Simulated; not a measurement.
# Phonons of HfS2 (P-3m1) against volume, part 2 of 3

Aim: how do the optical modes of HfS2 (P-3m1) move with volume?

DFT PBEsol+D3(BJ), scalar-relativistic, plane waves, PAW; PAW set soft_1.

So far. Step 3 (Bringing the structure to rest): Little changed from the start: no atom moved by 0.005 Å and no cell edge by 0.1 %.

**4. Tight relaxation**

A first tight relaxation and response on 12×12×6 k points, not shown, drew a warning on the mesh, so the tight relaxation is repeated on 15×15×8 points.

Contents of input.yaml:

```yaml
crystal:
  lattice:
    - [3.5475084261, 0.0, 0.0]
    - [-1.773754213, 3.0722324172, 0.0]
    - [0.0, 0.0, 5.5771669593]
  atoms:
    - { symbol: S, position: [0.6666666667, 0.3333333333, 0.7380943214] }
    - { symbol: S, position: [0.3333333333, 0.6666666667, 0.2619056786] }
    - { symbol: Hf, position: [0.0, 0.0, 0.0] }
kpoints:
  mp_grid: { grid: [15, 15, 8] }
hamiltonian:
  xc: pbesol
  dispersion: d3bj
  pseudopotentials: { kind: paw, paw: { folder: soft_1 }, xc_functional: pbe }
scf:
  occupations: { method: fixed }
output:
  forces: true
  stress: true
  eigenvalues: true
relax:
  adjacent_minimum: "off"
  f_tol: 0.001
  max_steps: 60
  cell: { stress_tol: 0.01 }
```

Command:

```sh
> dft run input.yaml --threads 4 --pin off --max-ram 10240MiB --backend cpu --events-out ev --progress --plain --runs-dir out
```

Numbers of over 12 decimals in the logs are rounded to 6 here.

What it wrote:

```text
[...]
Crystal: 3 atoms, lattice volume = 60.784 Å³
Basis set: ecut = 420 eV, 1153 PW (Γ), exchange–correlation on 48×48×80 points (8 copies of the dense FFT grid, shifted against one another)
Bands: 23, of which v1, the nominal top of the filled ones, is band 19 counted from 1 (18 counted from 0)
Symmetry: 12 space group operations
[...]
k-points: 192 of 1800
[...]
--- Relaxed structure (3 steps of the walk, 2 accepted, 1 SCFs on fresh bases) ---
[...]
cell:  # Å, volume = 60.7812 Å³
    - [3.547439, -2.8866956137138878e-11, 0]
    - [-1.773720, 3.072173, 0]
    - [0, 0, 5.577106]
  atoms:
    - { symbol: S, position: [0.666667, 0.333333, 0.738074] }
    - { symbol: S, position: [0.333333, 0.666667, 0.261926] }
    - { symbol: Hf, position: [0, 0, 0] }
[key lines of the parts left out:]
SCF converged after 10 iterations
Free energy (F): -17374.320477 eV
Fermi energy:    10.190171 eV
P = ⅓ Tr σ = -0.0000 GPa (-0.000 kbar)
```

Elapsed: 12 s, on 4 threads of Intel Xeon Platinum 8375C at 2.90GHz (Ice Lake), shared host; peak memory 0.6 GiB.

Little changed from the start: no atom moved by 0.005 Å and no cell edge by 0.1 %.

Numbers from this step:

```yaml
pressure: -4.44e-5 GPa
gap_on_the_k_mesh: 0.4616 eV
volume_per_atom: 20.26 Å³
```

The largest force component left is 0.017 meV/Å and the pressure is 0.000 GPa, within the tolerances set. The cell now holds 20.26 Å³/atom.

**5. Modes at rest**

The modes at rest are the reference of the series, and the response to a field gives the dielectric tensor and the Born charges.

input.yaml, the sections that differ from step 4:

```yaml
crystal:
  lattice:
    - [3.5474394115, 0.0, 0.0]
    - [-1.7737197057, 3.0721726488, 0.0]
    - [0.0, 0.0, 5.5771064069]
  atoms:
    - { symbol: S, position: [0.6666666667, 0.3333333333, 0.7380737052] }
    - { symbol: S, position: [0.3333333333, 0.6666666667, 0.2619262948] }
    - { symbol: Hf, position: [0.0, 0.0, 0.0] }
output:
  eigenvalues: true
phonons:
  method: dfpt
  dielectric: true
  rigid_motions: translations
  raman: true
# kpoints, hamiltonian, scf: as in step 4
# relax: removed
```

What it wrote:

```text
[...]
Crystal: 3 atoms, lattice volume = 60.781 Å³
Basis set: ecut = 420 eV, 1153 PW (Γ), exchange–correlation on 48×48×80 points (8 copies of the dense FFT grid, shifted against one another)
Bands: 23, of which v1, the nominal top of the filled ones, is band 19 counted from 1 (18 counted from 0)
Symmetry: 12 space group operations
k-points: 488 of 1800 (irreducible under 2 space group operations, time reversal used)
[...]
SCF iter   1: F=—  HF=-17376.305844 eV  |F-HF|=—  |Δ(HF+E_count)|=         —  Δρ=6.95e-2  dr2=9.40e0  ethr=3.10e-3  ⟨swp⟩=4.7  Hψ=44419  notcnv=0  defer=920
[...]
SCF iter  12: F=-17374.320477 eV  HF=-17374.320477 eV  |F-HF|=0.00e0  |Δ(HF+E_count)|=  2.55e-11  Δρ=9.40e-8  dr2=1.00e-11  ethr=1.00e-12  ⟨swp⟩=11.1  Hψ=77387  notcnv=0
SCF 1 converged in 12 iterations: F = -17374.320477 eV  dr2 = 1.00e-11
[...]
NSCF: frozen V_eff on 4 k-points
DFPT response loops at Γ: preconditioner auto → Resta (q_TF=auto, 2.523 Å⁻¹)  ε∞=11.4 (no band partly filled); β = 1.00, the filter's whole step (`scf.mixing.beta` (0.50) is not read by the response loops at its default; to damp them type it under 1.00, their step now; it binds the ground state too); Broyden in place of MSR1
── the response to a field inside a basis, on 16×16×8 k-points: an SCF that follows is theirs, and a resumed run solves both again ──
Bands: 20, of which v1, the nominal top of the filled ones, is band 19 counted from 1 (18 counted from 0)
k-points: 544
[...]
Eigensolver: Dense (544 Hₖ)
SCF iter   1: F=—  HF=-17374.316362 eV  |F-HF|=—  |Δ(HF+E_count)|=         —  Δρ=1.04e-4  dr2=8.96e-7  ethr=1.00e-1
[...]
SCF iter   7: F=-17374.316361 eV  HF=-17374.316361 eV  |F-HF|=7.28e-12  |Δ(HF+E_count)|=  9.46e-11  Δρ=9.23e-8  dr2=4.43e-12  ethr=1.00e-12
SCF 1 converged in 7 iterations: F = -17374.316361 eV  dr2 = 4.43e-12
[...]
SCF converged after 12 iterations
Free energy (F): -17374.320477 eV
[...]
Internal energy: -17374.320477 eV  (E = F + TS)
E sigma→0 (E₀):  -17374.320477 eV
Fermi energy:    10.190172 eV
[...]
--- Band table (eV; the first three rows and the last of 488) ---
  k-point 0: bands = [... 15 lower, 7.0227, 9.9031, 9.9031, 10.1902, 11.8090, 11.8090, 12.2750, 15.0631]
  k-point 1: bands = [... 15 lower, 7.0343, 9.8110, 9.8612, 9.8612, 11.7966, 11.7966, 12.4057, 15.1656]
  k-point 2: bands = [... 15 lower, 7.0633, 8.9924, 9.7628, 9.7628, 11.7662, 11.7662, 12.5726, 15.4288]
  k-point 487: bands = [... 15 lower, 6.6686, 7.2103, 7.5692, 8.4416, 12.1968, 12.9194, 14.2232, 15.2229]
--- Phonons (Γ-DFPT): 4 representative perturbations + reference, on 488 of 1800 k-points (Σ response iterations 15) ---
  k mesh reduced under 2 symmetry operations, with k and −k counted as one. Each operation leaves every solved perturbation unchanged. A smaller set is not considered because the run solves the response to a homogeneous field
  ASR residual: 5.820e-5 → 0.000e0 eV/Å²; symmetrization residual: 3.480e-5 eV/Å²
  pairwise dispersion correction: d3bj (s6 = 1.0, s8 = 2.9491, a1 = 0.4466, a2_bohr = 6.1742), with the weights of each atom's references fixed at the reference crystal's, and the forces and stress that the weights' published response gives there kept as a pressure on the atom's counted neighbours (hamiltonian.dispersion)
  ASR residual per site (eV/Å²): 5.82e-5 5.82e-5 5.67e-5
  Γ frequencies (cm⁻¹): 0.00 0.00 0.00 159.62 159.62 263.39 263.39 312.12 340.51
  ε∞ (high-frequency dielectric tensor):
       12.280591    -0.000000     0.000000
       -0.000000    12.280591    -0.000000
        0.000000     0.000000     7.403954
  ε⁰ (static dielectric tensor: ions relaxed, cell fixed):
       43.410687    -0.000000     0.000000
       -0.000000    43.410687    -0.000000
        0.000000    -0.000000     8.283476
  ε⁰ − ε∞ (ionic part):
       31.130096    -0.000000     0.000000
       -0.000000    31.130096    -0.000000
        0.000000    -0.000000     0.879522
  softest optical mode at Γ: 159.62 cm⁻¹; the repairs (sum rule, projections) moved no ω² at Γ by more than (1.77 cm⁻¹)²
  Born effective charges Z* (e; rows j = field, columns β = displacement):
    site 0:
        -3.39909    0.00000   -0.00000
         0.00000   -3.39909   -0.00000
        -0.00000   -0.00000   -1.11720
    site 1:
        -3.39909    0.00000   -0.00000
         0.00000   -3.39909    0.00000
        -0.00000   -0.00000   -1.11720
    site 2:
         6.79819   -0.00000    0.00000
        -0.00000    6.79819    0.00000
         0.00000    0.00000    2.23440
  Z* charge neutrality: 1.849e-3 e pre-enforcement
  solved inside a basis spanned on kpoints, on 16×16×8 k-points transformed towards the longest dipole: ε∞ is read to err by 3.9e-2, Z* by 3.1e-2 e (field_mesh: kpoints solves on kpoints); Z* is corrected for what the basis lacks
  Raman tensors (in the event stream and the table raman_tensors.tsv): an entry may err by 1.5e-1 Å², one of the second-order susceptibility by 3.7e-19 pm/V (basis, points and sum rule); their sum over the sites missed zero by 3.553e-15 Å² ahead of its enforcement
  optical modes at Γ without the LO–TO term, one row a degenerate level:
      ω (cm⁻¹)  modes    IR ((D/Å)²/amu)  static Raman (Å⁴/amu)  depolarisation
        159.62      2            45.2046                 0.0000               —
        263.39      2             0.0000               130.0144           0.750
        312.12      1             2.4417                 0.0000               —
        340.51      1             0.0000              2648.4628           0.013
  optical modes at Γ + LO–TO along q̂ = [1.0000, 0.0000, 0.0000]:
      ω (cm⁻¹)  modes    IR ((D/Å)²/amu)  static Raman (Å⁴/amu)  depolarisation
        159.62      1            22.6023                 0.0000               —
        263.39      2             0.0000               130.0144           0.750
        300.10      1            22.6023                 0.0000               —
        312.12      1             2.4417                 0.0000               —
        340.51      1             0.0000              2648.4628           0.013
  optical modes at Γ + LO–TO along q̂ = [0.0000, 1.0000, 0.0000]:
      ω (cm⁻¹)  modes    IR ((D/Å)²/amu)  static Raman (Å⁴/amu)  depolarisation
        159.62      1            22.6023                 0.0000               —
        263.39      2             0.0000               130.0144           0.750
        300.10      1            22.6023                 0.0000               —
        312.12      1             2.4417                 0.0000               —
        340.51      1             0.0000              2648.4628           0.013
  optical modes at Γ + LO–TO along q̂ = [0.0000, 0.0000, 1.0000]:
      ω (cm⁻¹)  modes    IR ((D/Å)²/amu)  static Raman (Å⁴/amu)  depolarisation
        159.62      2            45.2046                 0.0000               —
        263.39      2             0.0000               130.0144           0.750
        330.13      1             2.4417                 0.0000               —
        340.51      1             0.0000              2648.4628           0.013
```

It took 10 min on 4 threads; peak memory 4.3 GiB; 40 min of CPU time.

This step gave:

| Item | Value |
| --- | --- |
| sum-rule residual before enforcement | 5.82e-5 eV/Å² |
| miss of the charge sum rule | 0.001849 e |
| estimated error of the dielectric tensor | 0.03931 |
| estimated error of the Born charges | 0.03137 e |
| point group | -3m |
| highest optical mode at the zone centre (no LO-TO term) | 340.5 cm⁻¹ |
| lowest optical zone-centre mode | 159.6 cm⁻¹ |
| mean high-frequency dielectric constant | 10.66 |
| largest Born charge (third of the trace) | 5.277 e |
| mean static dielectric constant | 31.70 |
| top of the zone-centre spectrum with the field | 340.5 cm⁻¹ |

Without the LO-TO term. Patterns of degenerate modes are one choice out of their space. The modes at Γ (shares of kinetic energy by element, %):

```csv
mode,frequency (cm⁻¹),symmetry,S %,Hf %
1,0.0,acoustic,26,74
2,0.0,acoustic,26,74
3,0.0,acoustic,26,74
4,159.6,Eu,74,26
5,159.6,Eu,74,26
6,263.4,Eg,100,0
7,263.4,Eg,100,0
8,312.1,A2u,74,26
9,340.5,A1g,100,0
```

Displacements in mode 4 (159.6 cm⁻¹), the largest set to 1:
```
S1  -0.12  1.00  0.00
S2  -0.12  1.00  0.00
Hf3  0.04 -0.36  0.00
```

Displacements in mode 6 (263.4 cm⁻¹), the largest set to 1:
```
S1   0.01 -1.00  0.00
S2  -0.01  1.00  0.00
Hf3  0.00  0.00  0.00
```

Optical modes at the zone centre, without and with the macroscopic field of the longitudinal modes; each column is sorted by frequency, so a row need not hold one and the same mode. Modes with and without the field, by row:

```csv
rank among optical modes,no field (cm⁻¹),"q along (1, 0, 0) (cm⁻¹)","q along (0, 0, 1) (cm⁻¹)"
1,159.6,159.6,159.6
2,159.6,263.4,159.6
3,263.4,263.4,263.4
4,263.4,300.1,263.4
5,312.1,312.1,330.1
6,340.5,340.5,340.5
```

Born charge (rows field, columns displacement) (e), principal values of the symmetric part by kind of site:

```csv
atom,atoms with these values,low,middle,high,mean
S1,2,-3.40,-3.40,-1.12,-2.64
Hf3,1,2.23,6.80,6.80,5.28
```

In full for S1:

```
-3.40  0.00  0.00
 0.00 -3.40  0.00
 0.00  0.00 -1.12
```

High-frequency dielectric tensor:

```
12.28  0.00  0.00
 0.00 12.28  0.00
 0.00  0.00  7.40
```

Static dielectric tensor (ions relaxed, fixed cell):

```
43.41  0.00  0.00
 0.00 43.41  0.00
 0.00  0.00  8.28
```

Transverse modes. Infrared lines, with heights relative to the strongest:

```csv
position (cm⁻¹),label,relative intensity
160,Eu,100
263,Eg,0.0
312,A2u,5.4
340,A1g,0.0
```

Activity x (w_L - w)^4 (n + 1)/w, 532 nm, 300 K; the tensors are static ones, while 532 nm light lies above the computed direct gap, where resonance would change the heights; modes without the macroscopic field alone. Lines of the Raman spectrum (strongest = 100):

```csv
position (cm⁻¹),label,relative intensity
160,Eu,0.0
263,Eg,7.2
312,A2u,0.0
340,A1g,100
```

Before it was imposed, the acoustic sum rule was missed by 5.8e-5 eV/Å² and the charge sum rule by 0.0018 e. Small misses are needed for a sound result but don't prove that mesh and cutoff are converged. The lowest optical mode is real, 160 cm⁻¹.

**6. Relaxation of a member: 0.94 times the volume at rest**

The cell is set to 0.94 times the volume at rest, and shape and atoms relax at that volume.

input.yaml, the sections that differ from step 5:

```yaml
crystal:
  lattice:
    - [3.4900431862, 0.0, 0.0]
    - [-1.7450215931, 3.0224660596, 0.0]
    - [0.0, 0.0, 5.4163304839]
  atoms:
    - { symbol: S, position: [0.6666666667, 0.3333333333, 0.7309209311] }
    - { symbol: S, position: [0.3333333333, 0.6666666667, 0.2690790689] }
    - { symbol: Hf, position: [0.0, 0.0, 0.0] }
scf:
  occupations: { method: gaussian, width: 0.02 }
output:
  forces: true
  stress: true
  eigenvalues: true
relax:
  adjacent_minimum: "off"
  f_tol: 0.001
  max_steps: 60
  cell: { stress_tol: 0.01, fix: [volume] }
# kpoints, hamiltonian: as in step 5
# phonons: removed
```

What it wrote:

```text
[...]
Crystal: 3 atoms, lattice volume = 57.134 Å³
Basis set: ecut = 420 eV, 1105 PW (Γ), exchange–correlation on 48×48×80 points (8 copies of the dense FFT grid, shifted against one another)
Bands: 23, of which v1, the nominal top of the filled ones, is band 19 counted from 1 (18 counted from 0)
Symmetry: 12 space group operations
[...]
k-points: 192 of 1800
[...]
k-point 191: bands = [... 15 lower, 7.0927, 7.9425, 8.9963, 8.9963, 13.9283, 14.0192, 14.0192, 17.8388]
--- Relaxed structure (5 steps of the walk, 5 accepted, 1 SCFs on fresh bases) ---
[...]
cell:  # Å, volume = 57.1344 Å³
    - [3.495448, 0, 0]
    - [-1.747724, 3.027147, 0]
    - [0, 0, 5.399592]
  atoms:
    - { symbol: S, position: [0.666667, 0.333333, 0.727462] }
    - { symbol: S, position: [0.333333, 0.666667, 0.272538] }
    - { symbol: Hf, position: [0, 0, 0] }
[key lines of the parts left out:]
SCF converged after 7 iterations
Free energy (F): -17374.284323 eV
Fermi energy:    11.493314 eV
P = ⅓ Tr σ = 3.4701 GPa (34.701 kbar)
```

The job ended after 16 s (4 threads; peak memory 0.6 GiB; 60 s of CPU time).

The steps of the relaxation:

```csv
step,energy less that of the first step (eV),largest force component (eV/Å),pressure (GPa),volume (Å³)
1,0.0000,0.2711,4.82,57.13
2,-0.0010,0.2406,2.31,57.13
3,-0.0051,0.0029,3.46,57.13
4,-0.0051,0.0007,3.47,57.13
5,-0.0051,0.0000,3.47,57.13
6*,-0.0051,0.0000,3.47,57.13
```

Relaxation steps marked * repeat the geometry before them on a plane-wave basis chosen anew for their cell, so energy and pressure can jump there.

The run keeps the 12 symmetry operations that it works with, so distortions that break them were not tested.

```csv
"conventional cell, symmetrised",before,after,change
a (Å),3.490,3.495,+0.2 %
b (Å),3.490,3.495,+0.2 %
c (Å),5.416,5.400,-0.3 %
volume (Å³/atom),19.04,19.04,-0.0 %
```

The atoms that moved most (Å, as changes of fractional coordinates times the final cell):

```csv
atom,dx,dy,dz,length
S2,0.000,0.000,0.019,0.019
S1,0.000,0.000,-0.019,0.019
```

The relaxed structure:

```
S Hf
1.0
     3.49545    0.00000    0.00000
    -1.74772    3.02715    0.00000
     0.00000    0.00000    5.39959
S Hf
2 1
Direct
  0.66667 0.33333 0.72746
  0.33333 0.66667 0.27254
  0.00000 0.00000 0.00000
```

Numbers from this step:

| Item | Value |
| --- | --- |
| pressure | 3.470 GPa |
| volume per atom | 19.04 Å³ |
| gap on the k-mesh | 0.09866 eV |

The largest force component left is 0.039 meV/Å, at a pressure of 3.47 GPa.

**7. Modes of this member: 0.94 times the volume at rest**

The zone-centre modes follow for 0.94 times the volume at rest.

input.yaml, the sections that differ from step 6:

```yaml
crystal:
  lattice:
    - [3.495448473, 0.0, 0.0]
    - [-1.7477242365, 3.0271471753, 0.0]
    - [0.0, 0.0, 5.3995920405]
  atoms:
    - { symbol: S, position: [0.6666666667, 0.3333333333, 0.727462006] }
    - { symbol: S, position: [0.3333333333, 0.6666666667, 0.272537994] }
    - { symbol: Hf, position: [0.0, 0.0, 0.0] }
output:
  eigenvalues: true
phonons:
  method: dfpt
# kpoints, hamiltonian, scf: as in step 6
# relax: removed
```

What it wrote:

```text
[...]
Crystal: 3 atoms, lattice volume = 57.134 Å³
Basis set: ecut = 420 eV, 1105 PW (Γ), exchange–correlation on 48×48×80 points (8 copies of the dense FFT grid, shifted against one another)
Bands: 23, of which v1, the nominal top of the filled ones, is band 19 counted from 1 (18 counted from 0)
Symmetry: 12 space group operations
k-points: 488 of 1800 (irreducible under 2 space group operations, time reversal used)
[...]
SCF iter   1: F=—  HF=-17376.519776 eV  |F-HF|=—  |Δ(HF+E_count)|=         —  Δρ=7.57e-2  dr2=1.08e1  ethr=3.10e-3  ⟨swp⟩=6.1  Hψ=53303  notcnv=0
[...]
SCF iter  13: F=-17374.284323 eV  HF=-17374.284323 eV  |F-HF|=3.64e-12  |Δ(HF+E_count)|=  1.46e-11  Δρ=7.03e-8  dr2=1.84e-12  ethr=1.00e-12  ⟨swp⟩=7.2  Hψ=59727  notcnv=0
the search or the solves at the SCF's close seem to have found levels that the self-consistency loop had missed (the run counts 3). By its estimate they hold under 1e-12 electrons; where the run keeps them, the occupations were computed again with them
SCF 1 converged in 13 iterations: F = -17374.284323 eV  dr2 = 1.84e-12
[...]
DFPT response loops at Γ: preconditioner auto → Kerker (q_TF=auto, 2.549 Å⁻¹) (partly filled bands, converged f_vac=0.011); β = 1.00, the filter's whole step (`scf.mixing.beta` (0.50) is not read by the response loops under this deck's `scf.mixing.preconditioner`; to damp them name `kerker` or `kerker_dos`, under which they read `scf.mixing.beta`, and type it under 1.00, their step now; both keys bind the ground state too); Broyden in place of MSR1
SCF converged after 13 iterations
Free energy (F): -17374.284323 eV
[...]
Internal energy: -17374.284322 eV  (E = F + TS)
E sigma→0 (E₀):  -17374.284322 eV
Entropy (-TS):   -0.000000 eV (-0.000 meV/atom)
Fermi energy:    11.493314 eV
[...]
--- Band table (eV; the first three rows and the last of 488) ---
  k-point 0: bands = [... 15 lower, 8.0182, 11.0040, 11.0040, 11.4474, 12.8751, 12.8751, 13.2223, 15.9290]
  k-point 1: bands = [... 15 lower, 8.0356, 10.9404, 10.9404, 10.9920, 12.8570, 12.8570, 13.3938, 16.0684]
  k-point 2: bands = [... 15 lower, 8.0793, 10.0534, 10.7922, 10.7922, 12.8120, 12.8120, 13.5869, 16.4281]
  k-point 487: bands = [... 15 lower, 7.4694, 8.1482, 8.5250, 9.4157, 13.2234, 13.9672, 15.4897, 16.4238]
[...]
ASR residual: 3.152e-5 → 0.000e0 eV/Å²; symmetrization residual: 3.685e-5 eV/Å²
[...]
ASR residual per site (eV/Å²): 1.86e-5 1.86e-5 3.15e-5
  Γ frequencies (cm⁻¹): 0.00 0.00 0.00 168.74 168.74 270.29 270.29 323.19 359.32
  non-analytic LO–TO correction: not included (Born effective charges unavailable; polar crystals: no LO–TO splitting at Γ)
```

Run time: 55 s. Hardware: 4 threads; peak memory 2 GiB.

This step gave:

```yaml
sum_rule_residual_before_enforcement: 3.15e-5 eV/Å²
highest_optical_mode_at_the_zone_centre_no_lo_to_term: 359.3 cm⁻¹
lowest_optical_zone_centre_mode: 168.7 cm⁻¹
```

Without the LO-TO term. Patterns of degenerate modes are one choice out of their space. The modes at Γ (shares of kinetic energy by element, %):

```csv
mode,frequency (cm⁻¹),symmetry,S %,Hf %
1,0.0,acoustic,26,74
2,0.0,acoustic,26,74
3,0.0,acoustic,26,74
4,168.7,Eu,74,26
5,168.7,Eu,74,26
6,270.3,Eg,100,0
7,270.3,Eg,100,0
8,323.2,A2u,74,26
9,359.3,A1g,100,0
```

Without the LO-TO term the lowest optical mode is real, 169 cm⁻¹, and the highest lies at 359.3 cm⁻¹.

(Continued in part 3 of 3.)

[Logs are printed without paths, hosts, clocks, repeated set-up lines and the standing remarks that a program may print on its own settings, such as how far it seeks lower states.]

[Hosts, paths, dates, database ids (printed as entryN), source tags and the programs' standing remarks are cut or masked in the printed files.]
